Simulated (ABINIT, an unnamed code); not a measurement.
Be3N2 (R3m), treated twice.

```xyz
5
Lattice="1.4198 0.8197 4.8662 -1.4198 0.8197 4.8662 0.0000 -1.6394 4.8662" Properties=species:S:1:pos:R:3 pbc="T T T"
Be    0.0000    0.0000   12.5403
Be    0.0000    0.0000    4.6379
Be    0.0000    0.0000    1.2965
N     0.0000    0.0000    2.9805
N     0.0000    0.0000   10.3422
```

The cell and positions are those that the Materials Project relaxed with its own functionals (PBE, PBE+U or r2SCAN), kept fixed.

The first (ABINIT, G0W0 on LDA, norm-conserving files, 4×4×4 mesh, 52 bands, screening to 141.5 eV, Godby-Needs plasmon pole) moved the gap on the mesh from 2.73 eV to 4.17 eV.

Q: What gap does the second give (ABINIT, G0W0 on LDA, norm-conserving files, 4×4×4 mesh, 52 bands, screening to 141.5 eV, von der Linden-Horsch plasmon pole)?

4.09 eV, that is −0.08 eV from the first. These two treatments agree here; that need not hold for other pole counts or grids.

In the G0W0 run levels were corrected at 2 k points alone, so a gap called «on the mesh» is the least over those, and an edge elsewhere would be missed.

Wall times in the study that this comes from, which may hold more runs than are used here (ABINIT, LDA, Be3N2, 5 atoms, cutoff 38 Ha), all on 4 MPI ranks of Arm Neoverse V2, shared host:

| run | k-mesh | bands | screening cutoff | frequencies | runs | wall time |
| --- | --- | --- | --- | --- | --- | --- |
| SCF | 8×8×8 | – | – | – | 1 | 47 s |
| states at fixed density | 4×4×4 | 120 | – | – | 1 | 58 s |
| screening | 4×4×4 | 52 | 5.2 Ha | plasmon pole | 1 | 44 s |
| G0W0 self-energy | 4×4×4 | 52 | 5.2 Ha | plasmon pole | 2 | 4.6 to 5.3 s each |

Each time is that of one step. Some steps read the files of earlier runs, which need not all be listed here.

[Paths, hosts, dates, memory and timing lines, banners, echoed tables and standing remarks are left out of the program output.]

[Logs are printed without paths, hosts, clocks, repeated set-up lines and the standing remarks that a program may print on its own settings, such as how far it seeks lower states.]

[Runs of the session that timed out or met a known fault of the program may be left out.]

[Hosts, paths, dates, database ids (printed as entryN), source tags and the programs' standing remarks are cut or masked in the printed files.]

[G0W0 gaps are taken among the corrected bands and points alone; a level outside them can change the order at an edge.]

[Where the unnamed code stands beside ABINIT at settings called matched, ABINIT's density can come from a denser mesh and the files from another edition; pairs whose starting gaps differed by over 0.03 eV were left out, so agreement reads better than it is.]
